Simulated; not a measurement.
# ZnS (F-43m): V_Zn, q = 0, part 2 of 2

One charge state (0) of a vacancy in ZnS (F-43m), run in a cell of 54 host atoms with 1 Zn taken out.

Plane-wave PAW DFT, r2SCAN; relaxation and single points of a defect supercell.

So far: Starting point; Relaxing the atoms, r2SCAN.

## 3. Single point on the relaxed structure

Level of this step: plane-wave PAW DFT, r2SCAN; single point of a neutral defect supercell on the structure relaxed with r2SCAN; PAW set soft_1.

Defect states can disperse in a cell of this size, so the energy is taken again at a 2×2×2 shifted mesh, on the relaxed structure. This run also reports how far each state near the gap is spread, and the spin density at the nuclei.

The sampling is now a 2×2×2 shifted mesh.

q0_M2.point/input.yaml

```yaml
crystal:
  checkpoint: "../q0_M2.relax.run"
  host: checkpoint
basis:
  ecutwfc: 500
  xc_grid: 2
hamiltonian:
  xc: r2scan
  pseudopotentials: { kind: paw, paw: { folder: soft_1 } }
kpoints:
  mp_grid: { grid: [2, 2, 2], shift: [0.5, 0.5, 0.5] }
magnetization:
  spin_polarized: true
  initial_magnetization: 2
  spin_locking: { lock_magnetization: hard }
scf:
  occupations: { method: fermi_dirac, width: 0.01 }
  max_iter: 100
output:
  forces: true
  eigenvalues: true
  charged_corrections:
    epsilon: 6.09
    static_epsilon: 9.21
    defect_position: [0.666667, 0.333333, 0.666667]
  eigenstates: { localisation: true }
  populations: true
  efg: {}
  band_densities: [{ bands: [v1, v1] }, { bands: [c1, c1] }]
  write_density: true
  write_potential: true
  volumetric_format: npy
checkpoint:
  read: "../q0_M2.relax.run"
  write: "../q0_M2.point.run"
  compress: false
  write_wavefunctions: false
  write_every: 100000
```

On the command line:

```bash
> dft run input.yaml --threads 4 --pin off --max-ram 15073MiB --backend cpu --events-out ev --progress --plain --runs-dir out
```

Numbers of over 12 decimals in the logs are rounded to 6 here.

Output:

```text
[...]
crystal.checkpoint: the structure is that of <dir>, a `relax` run, at its step 6: its result, under r2scan at a charge of 0 e; 53 atoms read, 0 with a starting moment; crystal.structure_sha256 for this input is
[...]
Crystal: 53 atoms, lattice volume = 1057.178 Å³
Basis set: ecut = 500 eV, 26813 PW (Γ), exchange–correlation on 180×180×180 points (8 copies of the dense FFT grid, shifted against one another)
Bands: 291, of which v1, the nominal top of the filled ones, is band 237 counted from 1 (236 counted from 0)
Symmetry: 1 space group operations
[...]
k-points: 4 of 8 (time reversal used)
[...]
Stability of the state it starts from, as read at its close in the collinear treatment: not read, because the mixer in use, unlike msr1, does not test its closes by its own steps (another_mixer); its run was given moments
Starting moments: Σ|m| = 2 μB on 53 of 53 sites; this step starts from the density that it was given
[...]
SCF iter  15: F=-110972.903525 eV  HF=-110972.903525 eV  |F-HF|=7.09e-9  |Δ(HF+E_count)|=   9.33e-9  Δρ=7.09e-7 (↑6.97e-7 ↓7.09e-7)  dr2=2.24e-8  dr2_τ=1.50e-10  dr2_m=4.61e-10  M=2.000 μB ∫|m|=2.213 μB  ethr=1.20e-11  ⟨swp⟩=8.2  Hψ=15173  notcnv=0
SCF 1 converged in 15 iterations: F = -110972.903525 eV  dr2 = 2.24e-8
[...]
this state was not tested for a lower state beside it, because the mixer in use, unlike msr1, does not test its closes by its own steps (another_mixer; see scf.mixing.algorithm and scf.lower_state_search)
SCF converged after 15 iterations
Magnetization: 2.0000 μB (238.0000 up, 236.0000 down)
Absolute magnetization: 2.2231 μB (∫|ρ↑−ρ↓|, with the PAW one-centre terms)
[...]
Per-site moments (μB) at R_I (Å): [(0.00103359, 0.961152), (0.067108, 0.963033), (0.00111037, 0.962531), [... 50 left out ...]
Free energy (F): -110972.903525 eV
[...]
Internal energy: -110972.903479 eV  (E = F + TS)
E sigma→0 (E₀):  -110972.903502 eV
Entropy (-TS):   -0.000047 eV (-0.001 meV/atom)
Fermi energy:    5.260694 (↑ 6.900037, ↓ 5.183710) eV
[...]
--- Forces (eV/Å), atoms counted from 1 ---
  atom   1  Zn     0.00707691     0.00847147     0.01076917
  atom   2  S     -0.01091456    -0.00528245    -0.01260464
  [... 2 atoms left out ...]
  atom   5  Zn     0.04434310     0.04914391     0.03485486
  [... 16 atoms left out ...]
  atom  22  S     -0.08634087    -0.08617710    -0.08295162
  [... 1 atom left out ...]
  atom  24  S     -0.06356491    -0.05940532    -0.02544233
  atom  25  Zn     0.04939157     0.03345464     0.04523897
  [... 2 atoms left out ...]
  atom  28  S     -0.06253786    -0.02494652    -0.06221498
  atom  29  Zn     0.26174261    -0.04285012    -0.04461571
  [... 7 atoms left out ...]
  atom  37  Zn     0.03451813     0.04773439     0.04523216
  [... 2 atoms left out ...]
  atom  40  S     -0.02376824    -0.06157924    -0.06242760
  atom  41  Zn    -0.04494356     0.25877412    -0.04491452
  [... 3 atoms left out ...]
  atom  45  Zn    -0.04213196    -0.04172251     0.26193107
  [... 8 atoms left out ...]
  max |Σ_I F_I| component: 3.31e-4 eV/Å
--- PAW observables at the nuclei: V_zz in 10²¹ V/m², potentials from the cell's mean, atoms counted from 1 ---
  [... 8 lines on atoms farther from the defect left out ...]
  atom   5  Zn V_zz =    +1.661256   η = 0.8803   by run symmetry: allowed
            electrostatic potential = -3942.076991 V   contact ρ = 169878.918175 e/Å³   contact ρ_s (e/Å³): all electrons -0.383875, valence -0.373852
  [... 32 lines on atoms farther from the defect left out ...]
  atom  22  S  V_zz =    +0.791864   η = 0.0181   by run symmetry: allowed
[...]
atom  24  S  V_zz =    +1.682564   η = 0.1678   by run symmetry: allowed
[...]
atom  25  Zn V_zz =    +1.653043   η = 0.8898   by run symmetry: allowed
[...]
atom  28  S  V_zz =    +1.672776   η = 0.1686   by run symmetry: allowed
[...]
atom  29  Zn V_zz =    -2.399462   η = 0.0232   by run symmetry: allowed
[...]
atom  37  Zn V_zz =    +1.650731   η = 0.8863   by run symmetry: allowed
[...]
atom  40  S  V_zz =    +1.671055   η = 0.1661   by run symmetry: allowed
[...]
atom  41  Zn V_zz =    -2.396854   η = 0.0360   by run symmetry: allowed
[...]
atom  45  Zn V_zz =    -2.395634   η = 0.0136   by run symmetry: allowed
[...]
--- Band table (eV; the first three rows and the last of 8) ---
[...]
[... further k-points left out ...]
--- Löwdin populations: 53 sites ---
  site symbol       q [e]    m [muB]
     0     Zn     10.6757     0.0002
     1      S      7.0839     0.1007
  [... 2 atoms left out ...]
     4     Zn     10.6714     0.0006
  [... 16 atoms left out ...]
    21      S      6.9570     0.2483
  [... 1 atom left out ...]
    23      S      6.9452     0.3394
    24     Zn     10.6714     0.0006
  [... 2 atoms left out ...]
    27      S      6.9453     0.3391
    28     Zn     10.6780     0.0011
  [... 7 atoms left out ...]
    36     Zn     10.6715     0.0006
  [... 2 atoms left out ...]
    39      S      6.9453     0.3391
    40     Zn     10.6780     0.0011
  [... 3 atoms left out ...]
    44     Zn     10.6780     0.0011
  [... 8 atoms left out ...]
  spilling = 0.010489 (of n_electrons = 474.000000)
--- Band densities, each state counted as filled ---
  window                                       electrons  max residual (eV)  cut levels
  bands: [v1, v1]                    1.000000 + 1.000000             1.4e-4           2
  bands: [c1, c1]                    1.000000 + 1.000000             1.5e-4           2
```

It took 8.6 min on 4 threads of Arm Neoverse V2, shared host; peak memory 7.9 GiB.

Under r2SCAN at a 2×2×2 shifted mesh the largest force component on this structure is 0.26 eV/Å, so it isn't at rest in these settings.

From eigenstates.tsv, first k-point; energies on the run's zero. The participation number counts the atoms that a state is spread over, of 53; bands count from 0.

```tsv
spin	band	energy (eV)	occupation	participation	largest share on	share
down	230	4.722	1.00	34.2	S47	0.06
down	231	4.818	1.00	32.9	S12	0.06
down	232	4.818	1.00	32.9	S44	0.07
down	233	5.061	1.00	7.2	S22	0.33
down	234	5.108	1.00	26.6	S40	0.09
down	235	5.108	1.00	26.5	S24	0.11
down	236	5.500	0.00	9.6	S28	0.25
down	237	5.500	0.00	9.6	S24	0.26
down	238	8.563	0.00	51.0	Zn1	0.03
down	239	9.270	0.00	46.1	Zn3	0.03
down	240	9.458	0.00	39.1	Zn21	0.07
up	232	4.709	1.00	26.7	S24	0.11
up	233	4.790	1.00	33.1	S22	0.10
up	234	4.878	1.00	29.9	S24	0.10
up	235	4.878	1.00	29.9	S28	0.10
up	236	5.261	1.00	39.7	S40	0.05
up	237	5.261	1.00	39.7	S28	0.05
up	238	8.533	0.00	51.2	Zn23	0.03
up	239	9.254	0.00	45.9	Zn3	0.03
up	240	9.435	0.00	39.1	Zn21	0.07
up	241	9.594	0.00	48.9	Zn27	0.03
up	242	9.594	0.00	48.9	Zn23	0.03
```

Under r2SCAN at the first k-point of a 2×2×2 shifted mesh, the highest filled state is spin up, spread over 40 of 53 atoms, and the lowest empty one, 0.24 eV above it, is spin down, spread over 10 of 53 atoms.

Löwdin populations of the atoms near the centre, and their excess over far atoms of the same element, which can also hold differences between inequivalent host sites (the log counts sites from 0):

```tsv
atom	distance from the centre (Å)	electrons	excess
S22	2.18	6.957	-0.152
S24	2.38	6.945	-0.163
S40	2.38	6.945	-0.163
S28	2.38	6.945	-0.163
Zn41	3.72	10.678	0.003
Zn29	3.73	10.678	0.003
Zn45	3.73	10.678	0.003
Zn37	3.78	10.671	-0.003
```

The largest moments in the atoms' spheres: S24 0.21, S40 0.21, S28 0.21, S22 0.15, S2 0.07, S16 0.07 μB.

Isotropic hyperfine couplings from the contact spin densities (Fermi contact term with core polarisation, no dipolar part), the largest:

```tsv
atom	isotope	distance from the centre (Å)	contact spin density (e/Å³)	A (MHz)
S24	33S	2.38	0.669	17.0
S28	33S	2.38	0.668	17.0
S40	33S	2.38	0.668	17.0
S22	33S	2.18	0.637	16.2
Zn37	67Zn	3.78	-0.384	-8.0
Zn25	67Zn	3.78	-0.384	-8.0
Zn9	67Zn	3.78	-0.384	-8.0
Zn35	67Zn	3.78	-0.384	-8.0
Zn5	67Zn	3.78	-0.384	-8.0
Zn50	67Zn	3.78	-0.384	-8.0
```

Spin density in the ac plane at fractional y = 0.333, through the centre, with atoms of Zn within 0.45 Å of it.

Ten even steps from '_' (-0.002 e/Å³) to '@' (0.060 e/Å³), each cell a mean:
```
____________________::++..____......______==--__________________
______________________..__________..____________________________
________________________________::==++--..______________________
________________________________::**@@%%==..____________________
________________________________..::++**==::____________________
____________________________________....::..____________________
________________________________________________________________
**..______________..==++..______......____________....______..++
==::________________::==::______::====--..______..--==--..____..
__________........______________..==%%##--..____..==%%@@==______
__________..........__________......--**++::______::++@@**..__..
..__________....__..____________........::..________..----......
..________________________________..__________________________..
________________________________________________________________
________________________________________..::________________....
++..______________..--::________________::##::______________..++
==::____......______..::__________..______::::________________..
________......____________________......________________________
__________........________________......________________________
____________..........____________......________________________
________________....________________....________________________
________________________________________________________________
____________________..__________________....____________________
..________________..**==______....______::##::________________..
```
Columns run along a (11.4 Å), rows up along c (11.4 Å). Atoms in or near the plane, at fractional coordinates: Zn at (0.00, 0.00), Zn at (0.00, 0.34), Zn at (0.00, 0.67), Zn at (0.34, 0.00), Zn at (0.33, 0.33), Zn at (0.35, 0.66), Zn at (0.67, 0.00), Zn at (0.66, 0.34).

Valence density in the ac plane at fractional y = 0.333, through the centre, with atoms of Zn within 0.45 Å of it. It is the smooth field of the valence electrons, not physical close to the nuclei.

Values in e/Å³, 13 rows by 16 columns, each cell a mean:
```
 7  1  0  0  1  8  2  0  1  1  5  4  0  0  0  2
 0  0  0  1  1  0  0  0  1  1  0  0  0  0  1  0
 0  0  0  0  0  0  0  0  0  0  0  0  0  0  0  0
 2  0  0  0  1  4  0  0  0  0  0  0  0  0  0  4
14  1  0  0  1 16  4  0  0  0  0  0  0  0  0  6
 1  0  0  1  1  0  1  0  1  1  0  0  0  0  1  0
 0  0  0  0  1  0  0  0  0  1  0  0  0  0  0  0
 0  0  0  0  1  1  0  0  0  1  2  0  0  0  0  1
13  0  0  0  3 19  2  0  0  1 16  5  0  0  0  9
 2  0  0  1  0  2  1  0  1  1  1  1  0  1  1  1
 0  0  0  1  1  0  0  0  0  1  0  0  0  0  1  0
 0  0  0  0  0  0  0  0  0  0  0  0  0  0  0  0
 9  0  0  0  2 12  1  0  0  1 13  3  0  0  0  7
```
Columns run along a (11.4 Å), rows up along c (11.4 Å). Atoms in or near the plane, at fractional coordinates: Zn at (0.00, 0.00), Zn at (0.00, 0.34), Zn at (0.00, 0.67), Zn at (0.34, 0.00), Zn at (0.33, 0.33), Zn at (0.35, 0.66), Zn at (0.67, 0.00), Zn at (0.66, 0.34).

Electrostatic potential energy in the ac plane at fractional y = 0.333, through the centre, with atoms of Zn within 0.45 Å of it. With pseudopotentials it is smooth inside the atoms' cores, unlike the true potential.

Ten even steps from '_' (-59 eV) to '@' (12 eV), each cell a mean:
```
__..==%%@@@@@@@@%%++..__..++%%@@@@@@%%##--____--##@@@@@@@@%%**::
++==**%%@@%%####%%%%**====**%%%%%%##%%%%%%**==++##@@%%####%%%%##
@@%%%%@@@@%%##**##%%@@%%%%%%@@@@%%##**%%@@@@%%%%@@@@@@##****%%@@
@@@@@@@@@@@@%%####%%@@@@@@@@@@@@@@%%%%%%@@@@@@@@@@@@@@@@%%##%%@@
@@@@@@@@@@@@@@@@@@@@@@@@@@@@@@@@@@@@@@@@@@@@@@@@@@@@@@@@@@@@@@@@
%%@@@@@@@@@@@@@@%%%%%%@@@@@@@@@@@@@@@@@@@@@@@@@@@@@@@@@@@@%%##%%
==##@@@@@@@@@@@@##==--++##@@@@@@@@@@@@@@@@@@@@@@@@@@@@@@@@##==::
__::**@@@@@@@@@@##--____--##@@@@@@@@@@@@@@@@@@@@@@@@@@@@@@##--__
__..==%%@@@@@@@@%%**..____==%%@@%%%%@@@@@@@@@@@@@@@@@@@@@@%%**::
++==**%%@@%%####%%%%##====++%%%%%%**##%%@@@@@@@@@@@@@@%%##%%%%##
@@%%%%@@@@%%##**##%%@@@@%%%%@@@@%%**++##%%@@@@@@@@@@@@%%**##%%@@
@@@@@@@@@@@@%%####%%@@@@@@@@@@@@@@%%####%%@@@@@@@@@@@@@@%%##%%@@
@@@@@@@@@@@@@@@@%%@@@@@@@@@@@@@@@@@@@@%%@@@@@@@@@@@@@@@@@@@@%%@@
%%@@@@@@@@@@@@@@%%##%%@@@@@@@@@@@@@@%%##**##@@@@@@@@@@@@@@%%####
==##@@@@@@@@@@%%++--::++%%@@@@@@@@@@##--..::++%%@@@@@@@@@@**--::
__::##@@@@@@@@%%**..____--##@@@@@@@@%%==____..++%%@@@@@@@@##::__
__..++%%@@@@@@@@%%++..__::**%%@@@@@@@@##==....==##@@@@@@@@%%**::
++++**%%@@%%####%%%%##++++##%%%%%%####%%%%##****%%@@%%####%%%%##
@@%%@@@@@@%%##**##%%@@@@%%@@@@@@%%****##@@@@@@@@@@@@@@##****%%@@
@@@@@@@@@@@@%%####%%@@@@@@@@@@@@@@%%##%%%%@@@@@@@@@@@@@@%%##%%@@
@@@@@@@@@@@@@@@@%%@@@@@@@@@@@@@@@@@@@@%%@@@@@@@@@@@@@@@@@@@@@@@@
%%@@@@@@@@@@@@@@%%##%%@@@@@@@@@@@@@@%%%%##%%@@@@@@@@@@@@@@%%####
==##@@@@@@@@@@%%**----++%%@@@@@@@@@@##==::--**%%@@@@@@@@@@##--::
__::**@@@@@@@@@@**..____==##@@@@@@@@%%==____..++%%@@@@@@@@##--__
```
Columns run along a (11.4 Å; values clipped at the 3rd and 97th percentile), rows up along c (11.4 Å). Atoms in or near the plane, at fractional coordinates: Zn at (0.00, 0.00), Zn at (0.00, 0.34), Zn at (0.00, 0.67), Zn at (0.34, 0.00), Zn at (0.33, 0.33), Zn at (0.35, 0.66), Zn at (0.67, 0.00), Zn at (0.66, 0.34).

From the caveats of place-levels on the r2SCAN run of this state at a 2×2×2 shifted mesh, each cut to its opening words:

- charge 0 (2 μB): its alignment with the host at atomic sites is doubtful: the mean over the far sites moves by -0.1554 eV from their farther parts to their nearer, more than [...]
- charge 0 (2 μB): flagged: stability check not made

## 4. Summary of results

```json
{
 "charge": "0",
 "total moment": "2.00 μB, locked in the input",
 "energy gained in the first finished relaxation of this state as set up": "0.68 eV, from the randomly displaced start",
 "largest displacement from the ideal sites": "0.16 Å",
 "atoms nearest to the centre": "S 2.18, S 2.38, S 2.38, S 2.38, Zn 3.72, Zn 3.73, Zn 3.73, Zn 3.78, Zn 3.78, Zn 3.78, Zn 3.78, Zn 3.78, Zn 3.78 Å",
 "highest filled state at the first k-point": "spin up, spread over 40 of 53 atoms",
 "lowest empty state at the first k-point": "0.24 eV above it, spin down, spread over 10 of 53 atoms",
 "largest moment in an atom's sphere": "0.21 μB on S24; 2 others come within a tenth of that"
}
```

What this shows: At charge 0 the cell relaxes by 0.68 eV from its start (a figure that depends in part on that start) in its first finished relaxation; after the last one (r2SCAN) atoms stand up to 0.16 Å from the ideal sites; at the first k-point the highest filled state is spread over 40 of 53 atoms and the lowest empty one lies 0.24 eV above it. place-levels (r2SCAN) holds charge 0 at 2 μB (lowest) and 0 μB (0.04 eV over the lowest), and puts (+1/0) at 0.00 eV (with band filling) and (0/−1) at 0.23 eV above the valence top, with a gap of 2.70 eV. The energy fell by 0.682 eV from the randomly displaced start; against the sites as typed, S22 ends farthest off, by 0.16 Å, once the mean shift is taken out. Under r2SCAN the spin or a carrier reads as spread out; as far as it is, those hyperfine couplings shrink as the cell grows and aren't those of a centre alone. What this leaves open: r2SCAN makes the gap too small and tends to spread out bound carriers; force components of up to 0.26 eV/Å remain in a run at the final settings.

[Logs are printed without paths, hosts, clocks, repeated set-up lines and the standing remarks that a program may print on its own settings, such as how far it seeks lower states.]

[Hosts, paths, dates, database ids (printed as entryN), source tags and the programs' standing remarks are cut or masked in the printed files.]

[A defect's name tells the site on which it was built; relaxed atoms can leave that site.]

[For some hosts the program warned that the k-mesh of the response run may be too coarse for force constants and the static dielectric constant; such warnings are not shown here.]
